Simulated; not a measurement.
# Gd2CCl: parallel and opposed starts

A self-consistent run ends on one state, which hangs on the start. Several orders of Gd2CCl are therefore started and their energies compared.

Main program and level: unnamed code; PBEsol with U = 6 eV on Gd f; plane-wave spin-polarised DFT, collinear, default PAW files, self-consistent single point.

### Step 1. The structure

Symmetry: R-3m, No. 166, trigonal system. Conventional cell: a = 3.697 Å, b = 3.697 Å, c = 20.573 Å, α = 90.00°, β = 90.00°, γ = 120.00°. Gd has 3 C at 2.50 Å and 3 Cl at 3.02 Å nearest. C has 6 Gd at 2.50 Å nearest. Cl has 6 Gd at 3.02 Å nearest. Farther neighbours and most contacts between anions are not listed.

### Step 2. Order 1, typed as ferro ++

The first start has every moment pointing the same way.

input.yaml reads:

```yaml
crystal:
  lattice:
    - [1.8485340378, 1.0672516243, 6.8577207822]
    - [-1.8485340378, 1.0672516243, 6.8577207822]
    - [0.0, -2.1345032486, 6.8577207822]
  atoms:
    - { symbol: Gd, position: [0.77051407, 0.77051407, 0.77051407], spin: 7.0 }
    - { symbol: Gd, position: [0.22948593, 0.22948593, 0.22948593], spin: 7.0 }
    - { symbol: C, position: [0.5, 0.5, 0.5] }
    - { symbol: Cl, position: [0.0, 0.0, 0.0] }
magnetization:
  spin_polarized: true
kpoints:
  mp_grid: { grid: [12, 12, 12] }
hamiltonian:
  xc: pbesol
  hubbard: { sites: [{ species: Gd, l: f, u_eff: 6.0 }] }
scf:
  occupations: { method: fermi_dirac, width: 0.1 }
  lower_state_search: "off"
checkpoint:
  write: ground.run
  compress: false
  write_wavefunctions: false
  write_every: 100000
```

Launch:

```sh
> dft run input.yaml --threads 2 --pin off --max-ram 5120MiB --backend cpu --events-out ev --progress --plain --runs-dir out
```

Numbers of over 12 decimals in the logs are rounded to 6 here.

The log of the run:

```text
basis.fft_grid_basis auto: the FFT boxes are laid along the combinations [[1, 0, -1], [0, 1, -1], [0, 0, 1]] of the cell's own vectors, 3.697, 3.697 and 7.182 Å long. The dense box has 25×25×50 points. Along the cell's own vectors, as sized, it would have 50×50×50, 4.00 times as many. Of the 12 symmetry operations that the crystal satisfies within crystal.symmetry.tolerance (time reversal apart; of a slab, those that [...]
Gd: projections on atomic orbitals take those of the free atom [Kr 4d10] 4f7 5s2 5p6 5d1 6s2, of charge +0.00 (hamiltonian.pseudopotentials.projection_atoms); the dataset's partial waves leave at most 2.5e-4 of an orbital's norm unspanned inside its sphere
C: projections on atomic orbitals take those of the free atom [He] 2s2 2p2, of charge +0.00 (hamiltonian.pseudopotentials.projection_atoms); the dataset's partial waves leave at most 3.7e-9 of an orbital's norm unspanned inside its sphere
Cl: projections on atomic orbitals take those of the free atom [Ne] 3s2 3p5, of charge +0.00 (hamiltonian.pseudopotentials.projection_atoms); the dataset's partial waves leave at most 2.1e-7 of an orbital's norm unspanned inside its sphere
Engine: dft, aarch64-unknown-linux-gnu
Pseudopotentials: kind: paw
Pseudopotential: Gd, paw, valence charge 18, recommended cutoff 420 eV (normal), Gd.paw
Pseudopotential: C, paw, valence charge 4, recommended cutoff 420 eV (normal), C.paw
Pseudopotential: Cl, paw, valence charge 7, recommended cutoff 420 eV (normal), Cl.paw
Functional definition: PBEsol
  exchange = pbesol_x
  correlation = pbesol_c
Crystal: 4 atoms, lattice volume = 81.176 Å³
Basis set: ecut = 420 eV, 1571 PW (Γ), FFT grids on a1−a3, a2−a3, a3
Bands: 37, of which v1, the nominal top of the filled ones, is band 24 counted from 1 (23 counted from 0)
Symmetry: 12 space group operations
Space group: R-3m (ITA 166), of the structure as read, at distance tolerance 4.3e-5 Å
Magnetic group: BNS 166.97 (UNI 1327), of the structure as read, at distance tolerance 4.3e-5 Å
k-points: 189 of 1728
Non-local potential: Gd, projectors of the file, l = 0: 3, l = 1: 2, l = 2: 2, l = 3: 3
Non-local potential: C, projectors of the file, l = 0: 2, l = 1: 2, l = 2: 1
Non-local potential: Cl, projectors of the file, l = 0: 2, l = 1: 2, l = 2: 2
PAW form: soft (Blöchl's): semilocal exchange-correlation on the pseudo side does not see the compensation charge
PAW frozen core: Gd, regenerated for the run's functional, and the local potential with it (the file was generated under x = pbe(κ = 0.804, μ = 0.219515), c = pbe(β = 0.066725))
PAW frozen core: C, regenerated for the run's functional, and the local potential with it (the file was generated under x = pbe(κ = 0.804, μ = 0.219515), c = pbe(β = 0.066725))
PAW frozen core: Cl, regenerated for the run's functional, and the local potential with it (the file was generated under x = pbe(κ = 0.804, μ = 0.219515), c = pbe(β = 0.066725))
PAW one-centre angular grid: Gd, 590 points (default); XC on 64 Gauss nodes
PAW one-centre angular grid: C, 110 points (default); XC on 64 Gauss nodes
PAW one-centre angular grid: Cl, 110 points (default); XC on 64 Gauss nodes
Initial density: superposition of atomic densities (chi_scale 0.1, normalization cell, long waves kept (reshape's long-wave potential 0.24 eV rms))
Starting moments: Σ|m| = 14 μB on 2 of 4 sites
Initial wavefunctions: pseudopotential atomic-orbital guess
Functional: x = pbesol(κ = 0.804, μ = 0.123457), c = pbesol(β = 0.046)
SCF iter   1: F=—  HF=-19775.805894 eV  |F-HF|=—  |Δ(HF+E_count)|=         —  Δρ=2.66e-1 (↑2.37e-1 ↓2.66e-1)  dr2=1.18e2  dr2_m=4.19e1  M=14.978 μB ∫|m|=15.240 μB  β_m=1.00  ethr=3.10e-3  ⟨swp⟩=5.4  Hψ=53850  notcnv=0
preconditioner: auto → Kerker (q_TF=auto, 2.491 Å⁻¹)  [metal: Δε(μ)=0.003 eV  Ē_g=13.012 eV  σ=0.100 eV  W_gap=0.01  n_scr=28 (ndim 8)  ℏωp=27.0 eV  f_vac=0.000  D(μ)=2.73/eV (n_scr^D=22)]
spin=Collinear: Kerker preconditioning applied to the charge; magnetization (m = ρ↑ − ρ↓) channel mixes plain (no charge-response kernel on spin).
SCF iter   2: F=—  HF=-19760.437544 eV  |F-HF|=—  |Δ(HF+E_count)|=    1.54e1  Δρ=4.86e-2 (↑3.84e-2 ↓4.86e-2)  dr2=2.83e1  dr2_m=3.16e-1  M=14.394 μB ∫|m|=14.737 μB  β_m=1.00  ethr=3.10e-3  ⟨swp⟩=3.2  Hψ=33078  notcnv=0  defer=149
SCF iter   3: F=—  HF=-19763.665498 eV  |F-HF|=—  |Δ(HF+E_count)|=    3.23e0  Δρ=1.99e-2 (↑1.99e-2 ↓1.97e-2)  dr2=9.83e0  dr2_m=3.18e-3  M=14.353 μB ∫|m|=14.665 μB  β_m=1.00  ethr=3.10e-3  ⟨swp⟩=3.2  Hψ=33670  notcnv=0  defer=379
SCF iter   4: F=—  HF=-19765.978151 eV  |F-HF|=—  |Δ(HF+E_count)|=    2.31e0  Δρ=1.78e-2 (↑1.78e-2 ↓1.69e-2)  dr2=4.62e0  dr2_m=2.16e-3  M=14.377 μB ∫|m|=14.659 μB  β_m=1.00  ethr=3.10e-3  ⟨swp⟩=3.6  Hψ=29385  notcnv=0  defer=340
SCF iter   5: F=—  HF=-19766.334543 eV  |F-HF|=—  |Δ(HF+E_count)|=   3.56e-1  Δρ=1.19e-2 (↑1.19e-2 ↓8.25e-3)  dr2=4.10e-1  dr2_m=9.64e-3  M=14.415 μB ∫|m|=14.709 μB  β_m=1.00  ethr=3.10e-3  ⟨swp⟩=5.6  Hψ=40750  notcnv=0  defer=312
SCF iter   6: F=—  HF=-19766.962035 eV  |F-HF|=—  |Δ(HF+E_count)|=   6.27e-1  Δρ=7.77e-3 (↑7.77e-3 ↓6.15e-3)  dr2=1.99e-1  dr2_m=2.99e-3  M=14.438 μB ∫|m|=14.748 μB  β_m=1.00  ethr=8.72e-4  ⟨swp⟩=3.1  Hψ=29047  notcnv=0  defer=322
SCF iter   7: F=—  HF=-19767.306915 eV  |F-HF|=—  |Δ(HF+E_count)|=   3.45e-1  Δρ=4.31e-3 (↑4.31e-3 ↓3.47e-3)  dr2=1.10e-1  dr2_m=7.69e-4  M=14.448 μB ∫|m|=14.766 μB  β_m=0.30  ethr=4.24e-4  ⟨swp⟩=2.4  Hψ=27720  notcnv=0  defer=318
Mixer restart at iter 7: flushing history
spin-set hold released at iteration 7 (site moments contracting): the magnetisation degrees of freedom join the quasi-Newton model from the next iteration; the mixer history was flushed
SCF iter   8: F=—  HF=-19767.486150 eV  |F-HF|=—  |Δ(HF+E_count)|=   1.79e-1  Δρ=2.89e-3 (↑2.89e-3 ↓2.72e-3)  dr2=7.75e-2  dr2_m=2.47e-4  M=14.447 μB ∫|m|=14.765 μB  β_m=0.62  ethr=2.34e-4  ⟨swp⟩=2.0  Hψ=18072  notcnv=0  defer=320
SCF iter   9: F=—  HF=-19767.661917 eV  |F-HF|=—  |Δ(HF+E_count)|=   1.76e-1  Δρ=1.28e-3 (↑1.24e-3 ↓1.28e-3)  dr2=2.53e-2  dr2_m=1.56e-4  M=14.450 μB ∫|m|=14.769 μB  β_m=0.74  ethr=1.65e-4  ⟨swp⟩=3.2  Hψ=31104  notcnv=0  defer=319
SCF iter  10: F=—  HF=-19767.659405 eV  |F-HF|=—  |Δ(HF+E_count)|=   2.51e-3  Δρ=1.01e-3 (↑1.01e-3 ↓7.82e-4)  dr2=1.25e-2  dr2_m=6.32e-5  M=14.450 μB ∫|m|=14.772 μB  β_m=0.87  ethr=5.38e-5  ⟨swp⟩=2.2  Hψ=24790  notcnv=0  defer=302
SCF iter  11: F=—  HF=-19767.656760 eV  |F-HF|=—  |Δ(HF+E_count)|=   2.64e-3  Δρ=6.23e-4 (↑6.23e-4 ↓4.15e-4)  dr2=2.48e-3  dr2_m=4.70e-5  M=14.451 μB ∫|m|=14.776 μB  β_m=0.80  ethr=2.65e-5  ⟨swp⟩=2.4  Hψ=22584  notcnv=0  defer=302
SCF iter  12: F=—  HF=-19767.655946 eV  |F-HF|=—  |Δ(HF+E_count)|=   8.14e-4  Δρ=1.67e-4 (↑1.67e-4 ↓1.27e-4)  dr2=2.43e-4  dr2_m=6.66e-6  M=14.450 μB ∫|m|=14.776 μB  β_m=0.90  ethr=5.27e-6  ⟨swp⟩=2.1  Hψ=22825  notcnv=0  defer=303
SCF iter  13: F=—  HF=-19767.655898 eV  |F-HF|=—  |Δ(HF+E_count)|=   4.85e-5  Δρ=7.25e-5 (↑5.65e-5 ↓7.25e-5)  dr2=1.51e-5  dr2_m=3.21e-7  M=14.449 μB ∫|m|=14.774 μB  β_m=0.91  ethr=5.17e-7  ⟨swp⟩=2.0  Hψ=16178  notcnv=0  defer=302
SCF iter  14: F=—  HF=-19767.655896 eV  |F-HF|=—  |Δ(HF+E_count)|=   1.85e-6  Δρ=2.23e-5 (↑2.23e-5 ↓2.07e-5)  dr2=2.56e-6  dr2_m=4.40e-8  M=14.448 μB ∫|m|=14.773 μB  β_m=0.95  ethr=3.22e-8  ⟨swp⟩=2.0  Hψ=20280  notcnv=0  defer=302
SCF iter  15: F=—  HF=-19767.655896 eV  |F-HF|=—  |Δ(HF+E_count)|=   1.74e-7  Δρ=6.68e-6 (↑6.36e-6 ↓6.68e-6)  dr2=2.67e-7  dr2_m=3.08e-9  M=14.448 μB ∫|m|=14.773 μB  β_m=0.98  ethr=5.44e-9  ⟨swp⟩=2.0  Hψ=22585  notcnv=0  defer=302
SCF iter  16: F=-19767.655896 eV  HF=-19767.655896 eV  |F-HF|=7.89e-10  |Δ(HF+E_count)|=   4.51e-9  Δρ=1.52e-6 (↑1.43e-6 ↓1.52e-6)  dr2=1.00e-8  dr2_m=4.78e-11  M=14.448 μB ∫|m|=14.772 μB  ethr=2.13e-10  ⟨swp⟩=10.6  Hψ=69848  notcnv=0
SCF 1 converged in 16 iterations: F = -19767.655896 eV  dr2 = 1.00e-8
  greatest PAW one-centre occupation: 0.998 electrons in one spin orbital (limit 2), on the Gd atom at site 1 (counted from 0), in its partial waves of l = 0
SCF converged after 16 iterations
Magnetization: 14.4481 μB (30.7241 up, 16.2759 down)
Absolute magnetization: 14.7724 μB (∫|ρ↑−ρ↓|, with the PAW one-centre terms)
Spin contamination: 0.0298 ħ² per cell (⟨S²⟩ above its minimum at these occupations)
Per-site moments (μB) at R_I (Å): [(6.989457, 1.029299), (6.989457, 1.029299), (-0.148630, 1.029299), (-0.00430288, 1.245764)]
Free energy (F): -19767.655896 eV
Harris-Foulkes:  -19767.655896 eV  (|F-HF|=7.89e-10)
Internal energy: -19767.614752 eV  (E = F + TS)
E sigma→0 (E₀):  -19767.635324 eV
Entropy (-TS):   -0.041145 eV (-10.286 meV/atom)
Fermi energy:    13.173170 eV
--- Per-component energies (eV) ---
  E_band       = -29.166051
  E_kinetic    = 1061.627408
  E_local      = -4596.784128  (includes V_loc(G=0)·N_el)
  E_nonlocal   = 630.810754
  E_hartree    = 1908.295990
  E_xc         = -620.952334
  E_vxc        = -690.782144  (∫ρ·V_xc dr)
  E_hubbard    = 0.193552  (on-site DFT+U / exact-exchange correction)
  E_vhub       = -41.726558  (the Hubbard potential's part of the band-sum identity)
  E_paw        = -13425.875095  (= ΣΔE_a)
  E_vpaw       = -208.902226  (= ΣTr[D̂ρ^β])
  E_aug_tail   = 0.000098  (compensation charges beyond the density's cutoff)
  E_ewald      = -4726.352871
  E_core_change = 1.421874  (= ΣΔE_core)
  E_smearing   = -0.041145  (= −TS)
  E_closure    = -0.000000  (closes the sum)
  Σ components = -19767.655896   (vs F -19767.655896, Δ=0.00e0)
Occupation matrices written to <dir>
```

The job ended after 44 s (2 threads of Arm Neoverse V2, shared host; peak memory 1.2 GiB; 83 s of CPU time).

Site moment by atom:

| atom | site moment (μB) |
| --- | --- |
| Gd1 | 6.99 |
| Gd2 | 6.99 |
| C3 | -0.15 |
| Cl4 | 0.00 |

The run ends ferromagnetic, with moments up to 6.99 μB.

### Step 3. Start 2: antiferro q=(1/2,1/2,1/2) +−−+

Wavevectors q are in fractions of the reciprocal vectors of the first cell as typed.

Now an order with opposed moments, at the same cutoff and smearing.

This order needs a doubled cell of 8 atoms.

input.yaml, the sections that differ from step 2:

```yaml
crystal:
  lattice:
    - [3.6970680756, 2.1345032486, 13.7154415644]
    - [0.0, 2.1345032486, 13.7154415644]
    - [1.8485340378, -1.0672516243, 13.7154415644]
  atoms:
    - { symbol: Gd, position: [0.614742965, 0.77051407, 0.77051407], spin: 7.0 }
    - { symbol: Gd, position: [0.114742965, 0.77051407, 0.77051407], spin: -7.0 }
    - { symbol: Gd, position: [0.885257035, 0.22948593, 0.22948593], spin: -7.0 }
    - { symbol: Gd, position: [0.385257035, 0.22948593, 0.22948593], spin: 7.0 }
    - { symbol: C, position: [0.75, 0.5, 0.5] }
    - { symbol: C, position: [0.25, 0.5, 0.5] }
    - { symbol: Cl, position: [0.0, 0.0, 0.0] }
    - { symbol: Cl, position: [0.5, 0.0, 0.0] }
kpoints:
  mp_grid: { grid: [6, 12, 12] }
# magnetization, hamiltonian, scf, checkpoint: as in step 2
```

The log of the run:

```text
[...]
Crystal: 8 atoms, lattice volume = 162.351 Å³
Basis set: ecut = 420 eV, 3159 PW (Γ)
Bands: 74, of which v1, the nominal top of the filled ones, is band 47 counted from 1 (46 counted from 0)
Symmetry: 12 space group operations
[...]
k-points: 98 of 864
[...]
Starting moments: Σ|m| = 28 μB on 4 of 8 sites
Starting magnetic order: antiferromagnet; a translation exchanges its spin sublattices: spin-degenerate at every k-point
[...]
SCF iter   1: F=—  HF=-39552.334597 eV  |F-HF|=—  |Δ(HF+E_count)|=         —  Δρ=2.52e-1 (↑2.52e-1 ↓2.52e-1)  dr2=2.41e2  dr2_m=8.36e1  M=0.000 μB ∫|m|=30.320 μB  β_m=1.00  ethr=3.10e-3  ⟨swp⟩=5.6  Hψ=28275  notcnv=0  defer=48
[...]
SCF iter  16: F=-39535.255181 eV  HF=-39535.255181 eV  |F-HF|=6.98e-10  |Δ(HF+E_count)|=   1.40e-8  Δρ=1.35e-6 (↑1.35e-6 ↓1.35e-6)  dr2=1.38e-8  dr2_m=1.12e-10  M=0.000 μB ∫|m|=28.841 μB  ethr=1.06e-10  ⟨swp⟩=15.2  Hψ=43603  notcnv=0
SCF 1 converged in 16 iterations: F = -39535.255181 eV  dr2 = 1.38e-8
[...]
SCF converged after 16 iterations
Magnetization: 0.0000 μB (47.0000 up, 47.0000 down)
Absolute magnetization: 28.8416 μB (∫|ρ↑−ρ↓|, with the PAW one-centre terms)
[...]
Per-site moments (μB) at R_I (Å): [(6.960740, 1.029299), (-6.960740, 1.029299), (-6.960740, 1.029299), (6.960740, 1.029299), (3.289923033885877e-16, 1.029299), (-3.286971728290228e-16, 1.029299), (-0.00699698, 1.245764), (0.00699698, 1.245764)]
Free energy (F): -39535.255181 eV
[...]
Internal energy: -39535.160452 eV  (E = F + TS)
E sigma→0 (E₀):  -39535.207817 eV
Entropy (-TS):   -0.094729 eV (-11.841 meV/atom)
Fermi energy:    13.135382 eV
[...]
Occupation matrices written to <dir>
```

It took 58 s on 2 threads; peak memory 2.5 GiB; 1.9 min of CPU time.

Site moment by atom:

| atom | site moment (μB) |
| --- | --- |
| Gd1 | 6.96 |
| Gd2 | -6.96 |
| Gd3 | -6.96 |
| Gd4 | 6.96 |
| C5 | 0.00 |
| C6 | 0.00 |
| Cl7 | -0.01 |
| Cl8 | 0.01 |

The run ends antiferromagnetic, with moments up to 6.96 μB, 7.08 meV an atom above the first run in free energy.

### Step 4. Run 3 (antiferro q=(0,0,1/2) +−+−)

A self-consistent run from these starting moments shows which magnetic state they lead to.

This order needs a doubled cell of 8 atoms.

This run holds the same structure in another cell (a 14.364 → 7.182 Å, b 13.881 → 7.182 Å, c 13.881 → 14.364 Å, α 15.3 → 29.8°, β 14.9 → 29.8°, γ 14.9 → 29.8°).

input.yaml, the sections that differ from step 3:

```yaml
crystal:
  lattice:
    - [1.8485340378, 1.0672516243, 6.8577207822]
    - [-1.8485340378, 1.0672516243, 6.8577207822]
    - [0.0, -4.2690064972, 13.7154415644]
  atoms:
    - { symbol: Gd, position: [0.77051407, 0.77051407, 0.385257035], spin: 7.0 }
    - { symbol: Gd, position: [0.77051407, 0.77051407, 0.885257035], spin: -7.0 }
    - { symbol: Gd, position: [0.22948593, 0.22948593, 0.114742965], spin: 7.0 }
    - { symbol: Gd, position: [0.22948593, 0.22948593, 0.614742965], spin: -7.0 }
    - { symbol: C, position: [0.5, 0.5, 0.25] }
    - { symbol: C, position: [0.5, 0.5, 0.75] }
    - { symbol: Cl, position: [0.0, 0.0, 0.0] }
    - { symbol: Cl, position: [0.0, 0.0, 0.5] }
kpoints:
  mp_grid: { grid: [12, 12, 6] }
# magnetization, hamiltonian, scf, checkpoint: as in step 3
```

The log of the run:

```text
[...]
Crystal: 8 atoms, lattice volume = 162.351 Å³
Basis set: ecut = 420 eV, 3155 PW (Γ)
Bands: 74, of which v1, the nominal top of the filled ones, is band 47 counted from 1 (46 counted from 0)
Symmetry: 4 space group operations
[...]
k-points: 242 of 864
[...]
Starting moments: Σ|m| = 28 μB on 4 of 8 sites
[...]
Free energy (F): -39535.283598 eV
[...]
Internal energy: -39535.199604 eV  (E = F + TS)
E sigma→0 (E₀):  -39535.241601 eV
Entropy (-TS):   -0.083994 eV (-10.499 meV/atom)
Fermi energy:    13.122618 eV
[...]
Occupation matrices written to <dir>
[key lines of the parts left out:]
SCF converged after 16 iterations
Magnetization: 0.0000 μB (47.0000 up, 47.0000 down)
```

Wall time 2.3 min (2 threads); peak memory 4.1 GiB; 4.6 min of CPU time.

Site moment by atom:

| atom | site moment (μB) |
| --- | --- |
| Gd1 | 6.97 |
| Gd2 | -6.97 |
| Gd3 | 6.97 |
| Gd4 | -6.97 |
| C5 | -0.05 |
| C6 | 0.05 |
| Cl7 | 0.00 |
| Cl8 | 0.00 |

The run ends antiferromagnetic, with moments up to 6.97 μB, 3.52 meV an atom above the first run in free energy.

### Step 5. Run 4 (antiferro q=(1/2,1/2,1/2) +−+−)

The density is converged from the given moments; the state reached depends on that start.

This order needs a doubled cell of 8 atoms.

input.yaml, the sections that differ from step 4:

```yaml
crystal:
  lattice:
    - [3.6970680756, 2.1345032486, 13.7154415644]
    - [0.0, 2.1345032486, 13.7154415644]
    - [1.8485340378, -1.0672516243, 13.7154415644]
  atoms:
    - { symbol: Gd, position: [0.614742965, 0.77051407, 0.77051407], spin: 7.0 }
    - { symbol: Gd, position: [0.114742965, 0.77051407, 0.77051407], spin: -7.0 }
    - { symbol: Gd, position: [0.885257035, 0.22948593, 0.22948593], spin: 7.0 }
    - { symbol: Gd, position: [0.385257035, 0.22948593, 0.22948593], spin: -7.0 }
    - { symbol: C, position: [0.75, 0.5, 0.5] }
    - { symbol: C, position: [0.25, 0.5, 0.5] }
    - { symbol: Cl, position: [0.0, 0.0, 0.0] }
    - { symbol: Cl, position: [0.5, 0.0, 0.0] }
kpoints:
  mp_grid: { grid: [6, 12, 12] }
# magnetization, hamiltonian, scf, checkpoint: as in step 4
```

The log of the run:

```text
[...]
Crystal: 8 atoms, lattice volume = 162.351 Å³
Basis set: ecut = 420 eV, 3159 PW (Γ)
Bands: 74, of which v1, the nominal top of the filled ones, is band 47 counted from 1 (46 counted from 0)
Symmetry: 12 space group operations
[...]
k-points: 98 of 864
[...]
Starting moments: Σ|m| = 28 μB on 4 of 8 sites
[...]
Free energy (F): -39535.310273 eV
[...]
Internal energy: -39535.229839 eV  (E = F + TS)
E sigma→0 (E₀):  -39535.270056 eV
Entropy (-TS):   -0.080433 eV (-10.054 meV/atom)
Fermi energy:    13.189028 eV
[...]
Occupation matrices written to <dir>
[key lines of the parts left out:]
SCF converged after 16 iterations
Magnetization: 0.0000 μB (47.0000 up, 47.0000 down)
```

Wall time 61 s (2 threads); peak memory 2.5 GiB.

The run ends antiferromagnetic, with moments up to 6.99 μB, 0.190 meV an atom above the first run in free energy.

(Continued in part 2 of 2.)

[Logs and program files are shortened in this print: banners, set-up blocks, solver, clock and traceback lines can be left out without a mark of their own.]

[Logs are printed without paths, hosts, clocks, repeated set-up lines and the standing remarks that a program may print on its own settings, such as how far it seeks lower states.]

[Hosts, paths, dates, database ids (printed as entryN), source tags and the programs' standing remarks are cut or masked in the printed files.]

[Where a cell is said to come from a database of computed structures, the database is the Materials Project.]
